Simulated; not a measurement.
# Mg_i (void) in LiF (Fm-3m), charge +2, part 2 of 2

Aim: the structure, spin and electronic states of Mg_i (void) in LiF (Fm-3m) with charge +2. The model is a cell of 54 host atoms with 1 Mg put in.

Plane-wave PAW DFT, PBEsol; relaxation and single points of a defect supercell at fixed charge in a uniform background.

So far: Set-up; Relaxing the atoms, PBEsol.

### Step 3. Single point

Level of this step: plane-wave PAW DFT, PBEsol; single point of a charged defect supercell on the structure relaxed with PBEsol; PAW set soft_1.

The relaxed structure is kept and the sampling changed to a 2×2×2 shifted mesh. This run also reports how far each state near the gap is spread.

The sampling is now a 2×2×2 shifted mesh.

The input, qp2.point/input.yaml:

```yaml
crystal:
  checkpoint: "../qp2.relax.run"
  host: checkpoint
total_charge: 2
basis:
  ecutwfc: 420
  xc_grid: 2
hamiltonian:
  xc: pbesol
  pseudopotentials: { kind: paw, paw: { folder: soft_1 }, xc_functional: pbe }
kpoints:
  mp_grid: { grid: [2, 2, 2], shift: [0.5, 0.5, 0.5] }
scf:
  occupations: { method: fermi_dirac, width: 0.01 }
  max_iter: 60
output:
  forces: true
  eigenvalues: true
  charged_corrections:
    epsilon: 2.09
    static_epsilon: 9.46
    defect_position: [0.083333, 0.75, 0.75]
  eigenstates: { localisation: true }
  populations: true
  band_densities: [{ bands: [v1, v1] }, { bands: [c1, c1] }]
  write_density: true
  write_potential: true
  volumetric_format: npy
checkpoint:
  read: "../qp2.relax.run"
  write: "../qp2.point.run"
  compress: false
  write_wavefunctions: false
  write_every: 100000
```

The run is started by

```
dft run input.yaml --threads 4 --pin off --max-ram 7536MiB --backend cpu --events-out ev --progress --plain --runs-dir out
```

Numbers of over 12 decimals in the logs are rounded to 6 here.

The log of the run:

```text
[...]
crystal.checkpoint: the structure is that of <dir>, a `relax` run, at its step 6: its result, under pbesol at a charge of 2 e; 55 atoms read, 0 with a starting moment; crystal.structure_sha256 for this input is
[...]
Crystal: 55 atoms, lattice volume = 434.138 Å³
Basis set: ecut = 420 eV, 8441 PW (Γ), exchange–correlation on 120×120×120 points (8 copies of the dense FFT grid, shifted against one another)
Bands: 194, of which v1, the nominal top of the filled ones, is band 139 counted from 1 (138 counted from 0)
Symmetry: 1 space group operations
[...]
k-points: 4 of 8 (time reversal used)
[...]
Stability of the state it starts from, as read at its close in the unpolarized treatment: not read negative (Ritz values of 1 − χ₀K, real part plus size of imaginary part, from 1.0 to 1.2, by its mixing steps under no symmetry)
[...]
iter 1 solved again at ethr=7.29e-7 eV; its pass at ethr=3.10e-3 eV (dr2=2.03e-3 eV) is discarded
[...]
SCF iter   6: F=-29098.665104 eV  HF=-29098.665104 eV  |F-HF|=9.24e-10  |Δ(HF+E_count)|=   9.79e-8  Δρ=1.04e-6  dr2=3.27e-9  ethr=3.60e-11  ⟨swp⟩=6.0  Hψ=4224  notcnv=0
SCF 1 converged in 6 iterations: F = -29098.665104 eV  dr2 = 3.27e-9
[...]
SCF converged after 6 iterations
Free energy (F): -29098.665104 eV
[...]
Internal energy: -29098.665104 eV  (E = F + TS)
E sigma→0 (E₀):  -29098.665104 eV
Fermi energy:    5.351657 eV
[...]
--- Forces (eV/Å), atoms counted from 1 ---
  atom   1  Li    -0.00170313    -0.00182055    -0.00134073
  atom   2  F     -0.00321482     0.00086339    -0.00032699
  [... 2 atoms left out ...]
  atom   5  Li    -0.00021470     0.00191244    -0.00385207
  [... 6 atoms left out ...]
  atom  12  F     -0.00847853     0.00730542    -0.00581224
  atom  13  Li    -0.00169941    -0.00366394     0.00087278
  [... 2 atoms left out ...]
  atom  16  F     -0.00650140    -0.00624211     0.00855855
  atom  17  Li     0.00564084     0.00390059     0.00297039
  atom  18  F      0.00769936     0.00651226     0.00734001
  [... 9 atoms left out ...]
  atom  28  F     -0.00350947    -0.00179291    -0.00155903
  [... 6 atoms left out ...]
  atom  35  Li     0.00374238    -0.00482001    -0.00401975
  [... 18 atoms left out ...]
  atom  54  F      0.00789086    -0.00689906    -0.00584244
  atom  55  Mg     0.00333342    -0.00061033    -0.00200558
  max |Σ_I F_I| component: 8.24e-6 eV/Å
--- Charged-cell corrections in eV (Makov–Payne, q = +2.000 e, ε = 2.090 of the electrons, 9.460 with the ions) ---
[...]
E_corr1          = +5.256127  (monopole, q²α_M/2εL)
  F Makov-Payne    = n/a  (the rows are of the electrons' constant alone; dft place-levels tells what screens the charge)
[...]
--- Band table (eV) ---
[...]
[... further k-points left out ...]
--- Löwdin populations: 55 sites ---
  site symbol       q [e]
     0     Li      2.2147
     1      F      7.7151
  [... 2 atoms left out ...]
     4     Li      2.2144
  [... 6 atoms left out ...]
    11      F      7.7054
    12     Li      2.2144
  [... 2 atoms left out ...]
    15      F      7.7055
    16     Li      2.2143
    17      F      7.7042
  [... 9 atoms left out ...]
    27      F      7.7143
  [... 6 atoms left out ...]
    34     Li      2.2143
  [... 18 atoms left out ...]
    53      F      7.7047
    54     Mg      8.3374
  spilling = 0.005811 (of n_electrons = 278.000000)
--- Band densities, each state counted as filled ---
  window                                       electrons  max residual (eV)  cut levels
  bands: [v1, v1]                               2.000000             1.8e-9           0
  bands: [c1, c1]                               2.000000             8.0e-5           0
```

Wall time 22 s (4 threads of Arm Neoverse V2, shared host); peak memory 1.8 GiB; 85 s of CPU time.

Under PBEsol at a 2×2×2 shifted mesh the largest force component on this structure is 0.01 eV/Å.

States next to the filling edge at the first k-point, on the run's own zero (eigenstates.tsv). The participation number counts the atoms that a state is spread over, of 55; bands count from 0.

```csv
spin,band,energy (eV),occupation,participation,largest share on,share
both,133,1.278,2.00,7.3,F46,0.32
both,134,1.290,2.00,12.8,F20,0.18
both,135,1.299,2.00,12.2,F2,0.18
both,136,1.299,2.00,11.9,F32,0.14
both,137,1.432,2.00,12.5,F38,0.16
both,138,1.434,2.00,12.4,F22,0.14
both,139,9.262,0.00,15.9,Mg55,0.15
both,140,11.214,0.00,30.5,Li17,0.09
both,141,11.568,0.00,16.2,Li35,0.15
both,142,11.616,0.00,17.2,Li5,0.11
both,143,11.636,0.00,37.0,Li17,0.06
```

Under PBEsol at the first k-point of a 2×2×2 shifted mesh, the highest filled state is spread over 12 of 55 atoms, and the lowest empty one, 7.83 eV above it, is spread over 16 of 55 atoms.

Löwdin populations of the atoms near the centre, and their excess over far atoms of the same element, which can also hold differences between inequivalent host sites (the log counts sites from 0):

```
atom  distance from the centre (Å)  electrons  excess
Mg55                          0.03      8.337       -
 F18                          1.79      7.704  -0.010
 F54                          1.81      7.705  -0.010
 F12                          1.83      7.705  -0.009
 F16                          1.83      7.705  -0.009
Li13                          2.35      2.214   0.000
 Li5                          2.35      2.214   0.000
Li35                          2.37      2.214   0.000
```

Smooth density of the highest filled band in the ac plane at fractional y = 0.750, through the centre, with atoms of Mg within 0.45 Å of it.

Values in units of 1e-2 Å⁻³, 13 rows by 16 columns, each cell a mean:
```
0.0 0.0 0.0 0.0 0.0 0.1 0.4 2.0 2.1 0.4 0.1 0.0 0.0 0.0 0.0 0.0
0.0 0.0 0.0 0.1 0.0 0.0 0.2 2.5 7.5 2.4 0.2 0.0 0.0 0.1 0.1 0.0
0.0 0.0 0.0 0.0 0.0 0.0 0.0 0.1 1.1 1.2 0.2 0.0 0.0 0.0 0.0 0.0
0.0 0.0 0.0 0.0 0.0 0.0 0.0 0.0 0.0 0.1 0.1 0.0 0.0 0.0 0.0 0.0
0.0 0.0 0.0 0.0 0.0 0.0 0.0 0.1 0.1 0.0 0.0 0.0 0.1 0.1 0.0 0.0
0.0 0.0 0.1 0.1 0.0 0.0 0.0 0.3 0.9 0.3 0.0 0.0 0.2 0.7 0.3 0.0
0.0 0.0 0.0 0.1 0.0 0.0 0.0 0.0 0.4 0.5 0.1 0.0 0.0 0.3 0.4 0.1
0.0 0.0 0.0 0.0 0.0 0.0 0.0 0.0 0.0 0.1 0.0 0.0 0.0 0.0 0.1 0.1
0.0 0.2 0.2 0.1 0.0 0.0 0.1 0.2 0.2 0.0 0.0 0.0 0.0 0.0 0.0 0.0
0.1 0.5 2.3 2.1 0.4 0.1 0.2 1.5 2.6 0.7 0.1 0.0 0.1 0.5 0.3 0.0
0.0 0.1 2.0 6.2 2.0 0.2 0.0 0.7 4.4 2.6 0.3 0.0 0.0 0.5 0.8 0.2
0.0 0.0 0.1 0.9 1.0 0.2 0.0 0.0 0.3 0.7 0.3 0.0 0.0 0.0 0.1 0.1
0.0 0.0 0.0 0.0 0.1 0.1 0.1 0.1 0.1 0.1 0.1 0.0 0.0 0.0 0.0 0.0
```
Columns run along a (8.5 Å), rows up along c (8.5 Å). Atoms in or near the plane, at fractional coordinates: Mg at (0.08, 0.75).

Smooth density of the lowest empty band in the ac plane at fractional y = 0.750, through the centre, with atoms of Mg within 0.45 Å of it.

Ten steps, logarithmic in the rise over the least value, from '_' (0.000 Å⁻³) to '@' (0.078 Å⁻³), each cell a mean:
```
%%##++========--..__________..::========++##%%@@
@@%%**::::--====--..________..::======::::++##@@
@@@@##==++----====::..__....__::--====::++==**%%
%%%%##++**++::====--::......__..--====--****==##
##%%##**++==::==++==--..______..--======--====**
##@@@@######****++++--::..____..::--==++****##%%
@@%%%%%%%%@@%%##**++==--::..____..::--++**##%%@@
@@@@####%%@@@@@@##++==::....____....::--++##%%@@
@@@@%%**##@@@@@@%%**--..__..______......--++##@@
%%%%##==--**%%%%%%**::____________..______::++##
####**==**==++####**::..::__..........__::::::++
++****==++++::++**++--..::__..............::..--
==++++==----::==++++==::____..........::..____..
::====++========++====::..__................__..
..::--==============----::......................
....::::----==--------::....____............____
____......::::::::::....__________..........____
____________........________________......______
....____....____________..______....____________
......__....____________....____......__::::____
::--::..______________________..::::::......__..
--==----::..__________________..----====--::::--
++++====--::..______________..::--====++++++++++
##**++++====--..____________..::--====++**######
```
Columns run along a (8.5 Å), rows up along c (8.5 Å). Atoms in or near the plane, at fractional coordinates: Mg at (0.08, 0.75).

Electrostatic potential energy in the ac plane at fractional y = 0.750, through the centre, with atoms of Mg within 0.45 Å of it. With pseudopotentials it is smooth inside the atoms' cores, unlike the true potential.

Values in eV, 13 rows by 16 columns, each cell a mean:
```
  4   6   6   5   1  -4   4   6   6   2  -4   3   6   5   6   3
 -5  -1  -3 -10   5   6   6   2 -12   2   6   6   5  -9  -3   1
-17 -16  -9  -1   5   8   8   8   2   2   8   8   8   5   1  -3
-13 -17 -17  -4   4   6   7   8   6   1   2   7   8   7   5   2
  1  -6 -10  -2   3   3   4   6   6  -1  -9   1   7   6   3   2
  5   5   0  -2   5   5   3   1  -5   4   3   4   5  -4   0   3
  7   8   4  -7   4   8   7   6  -3   0   8   8   8   0  -3   6
  7   8   8   6   5   7   8   8   6   5   6   8   8   8   5   5
  0   7   8   6  -2  -1   7   8   6  -2  -5   4   8   8   3  -6
 -3   5   2   3   2  -3   4   4   1   3  -4   1   5   1   4  -1
  6   7  -1 -12   5   7   7   4 -11  -1   7   6   6  -6  -6   6
  7   8   8   5   6   8   8   8   6   5   8   8   8   6   2   5
  5   8   8   5   0   1   7   8   6   0   1   6   8   7   4   2
```
Columns run along a (8.5 Å; values clipped at the 3rd and 97th percentile), rows up along c (8.5 Å). Atoms in or near the plane, at fractional coordinates: Mg at (0.08, 0.75).

From the caveats of place-levels on the PBEsol run of this state at a 2×2×2 shifted mesh, each cut to its opening words:

- charge +2: it parts from the run at its places by a charge that spreads by about 1.3 Å along one vector (1.2 Å or more is wide), by its potential at epsilon 2.09, taken [...]
- charge +2: its alignment with the host at atomic sites is doubtful: the mean over the far sites moves by -0.1270 eV from their farther parts to their nearer, more than [...]

### Step 4. What came out

* charge: +2
* total moment: none, the run has no spin polarisation
* energy gained in the first finished relaxation of this state as set up: 8.31 eV, from the start as set up
* largest displacement from the places given at the start: 0.66 Å
* neighbours of Mg55: F 1.81, F 1.81, F 1.82, F 1.82, Li 2.37, Li 2.37, Li 2.37, Li 2.37 Å
* highest filled state at the first k-point: spread over 12 of 55 atoms
* lowest empty state at the first k-point: 7.83 eV above it, spread over 16 of 55 atoms

In words: At charge +2 the cell relaxes by 8.31 eV from its start (a figure that depends in part on that start) in its first finished relaxation; after the last one (PBEsol) atoms stand up to 0.66 Å from the places given at the start; at the first k-point the highest filled state is spread over 12 of 55 atoms and the lowest empty one lies 7.83 eV above it. place-levels (PBEsol) holds charge +2 at 0 μB, and puts (+2/+1) at 5.80 eV above the valence top, with a gap of 9.06 eV. The energy fell by 8.308 eV from the randomly displaced start; against the sites as typed, Li17 ends farthest off, by 0.66 Å, once the mean shift is taken out. Against a neutral run at the same places, place-levels reads the difference in charge as wide (1.33 Å where it is widest against the cell, wide from 1.20 Å); the carrier so read can be that of either run. Keep in mind: the images are only 8.5 Å apart; PBEsol makes the gap too small and tends to spread out bound carriers.

[Logs are printed without paths, hosts, clocks, repeated set-up lines and the standing remarks that a program may print on its own settings, such as how far it seeks lower states.]

[Hosts, paths, dates, database ids (printed as entryN), source tags and the programs' standing remarks are cut or masked in the printed files.]

[A defect's name tells the site on which it was built; relaxed atoms can leave that site.]

[For some hosts the program warned that the k-mesh of the response run may be too coarse for force constants and the static dielectric constant; such warnings are not shown here.]
